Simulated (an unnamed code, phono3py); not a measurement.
Entries from a set of simulations; values are calculated unless marked as measured.

**Scattering channels in CdS (Greenockite, P6_3mc), one at a time**

The structure is hexagonal, space group P6_3mc (No. 186). The conventional cell has a = 4.165 Å, b = 4.165 Å, c = 6.768 Å, α = 90.00°, β = 90.00°, γ = 120.00°. Nearest to Cd lie 4 S at 2.54 to 2.55 Å. Nearest to S lie 4 Cd at 2.54 to 2.55 Å. Farther neighbours and most contacts between anions are not listed.

```
method                                          : DFT r2SCAN, scalar-relativistic, plane waves, PAW; PAW set soft_1; phono3py on the unnamed code's force constants (and 1 further level or step)
program                                         : the unnamed code and phono3py 4.10.0
settings of one run                             : third order supercell 3×3×2, 3×3×2 supercell, pair cutoff 4.367 Å, dipole term on, q-mesh of the transport sums 13×13×7, isotopes natural, solver RTA, delta function tetrahedron
notes                                           : The database entry behind the starting cell differs from later determinations by our own check (about 0.35 % long). The last step of the mesh series (19x19x11 to 25x25x13) moves κ at 300 K by -2.0 %, while the coarsest mesh gives 61 % of the densest value. A measured thermal conductivity near room temperature is 16 W/m/K (arXiv:1611.05714); the calculated 16.2 W/m/K differs by +1 %. Part of this agreement may be a cancellation, since four-phonon scattering and the shift of frequencies with temperature are both left out.
κ at 300 K, RTA, natural isotopes, mesh 13×13×7 : 14.5 W/m/K
κ at 300 K, RTA, pure, mesh 13×13×7             : 15.8 W/m/K
κ at 300 K, LBTE, mesh 13×13×7                  : 16.2 W/m/K
κ at 300 K, with coherences, mesh 13×13×7       : 14.6 W/m/K
κ at 300 K, no dipole term, mesh 13×13×7        : 15.2 W/m/K
```

On these constants κ of CdS (Greenockite) at 300 K is 14.5 W/(m K) in the base run, by relaxation time; smearing and coherences move that between 9.07 and 14.6. The full solution gives 16.2 W/(m K) (phono3py, mesh 13×13×7). On the same constants and mesh the unnamed code's figure, which includes its coherence part, and phono3py's, which doesn't, differ by up to 1.6 %; with phono3py's own coherence part added, which is defined differently, the largest difference is 0.63 %.

Wall times in the study that this comes from, which may hold more runs than are used here (r2SCAN, CdS, 4 atoms in the unit cell, supercell 3×3×2, third-order supercell 3×3×2), on shared hosts:

| program | run | k-mesh | cutoff | dense mesh | hardware | runs | wall time |
| --- | --- | --- | --- | --- | --- | --- | --- |
| unnamed code | finite-displacement phonons and thermal conductivity | 9×9×4 | 500 eV | 13×13×7 | 1 × NVIDIA GB200 (shared by up to 2 runs) with 18 threads of Arm Neoverse V2 | 1 | 23 min |
| phono3py | three-phonon scattering from given force constants | – | – | 13×13×7 | 8 threads of Intel Xeon at 2.70GHz | 9 | 7.6 s to 2.3 min each |
| phono3py | three-phonon scattering from given force constants (altered settings) | – | – | 3×3×3 | 8 threads of Intel Xeon at 2.70GHz | 1 | 0.75 s |
| phono3py | three-phonon scattering from given force constants (altered settings) | – | – | 7×7×3 | 8 threads of Intel Xeon at 2.70GHz | 1 | 0.96 s |
| phono3py | three-phonon scattering from given force constants (altered settings) | – | – | 9×9×5 | 8 threads of Intel Xeon at 2.70GHz | 1 | 2.2 s |
| phono3py | three-phonon scattering from given force constants | – | – | 15×15×9 | 8 threads of Intel Xeon at 2.70GHz | 1 | 27 s |
| phono3py | three-phonon scattering from given force constants | – | – | 19×19×11 | 8 threads of Intel Xeon at 2.70GHz | 2 | 1 to 83 s each |
| phono3py | three-phonon scattering from given force constants | – | – | 25×25×13 | 8 threads of Intel Xeon at 2.70GHz | 1 | 4.5 min |
| phono3py | three-phonon scattering from given force constants (altered settings) | – | – | 13×13×7 | 8 threads of Intel Xeon at 2.70GHz | 2 | 8.1 to 8.2 s each |

Each time is that of one step. Some steps read the files of earlier runs, which need not all be listed here.

[Logs are printed without paths, hosts, clocks, repeated set-up lines and the standing remarks that a program may print on its own settings, such as how far it seeks lower states.]

[Hosts, paths, dates, database ids (printed as entryN), source tags and the programs' standing remarks are cut or masked in the printed files.]

[A step with changed settings may run another functional than the one named; its input shows which.]
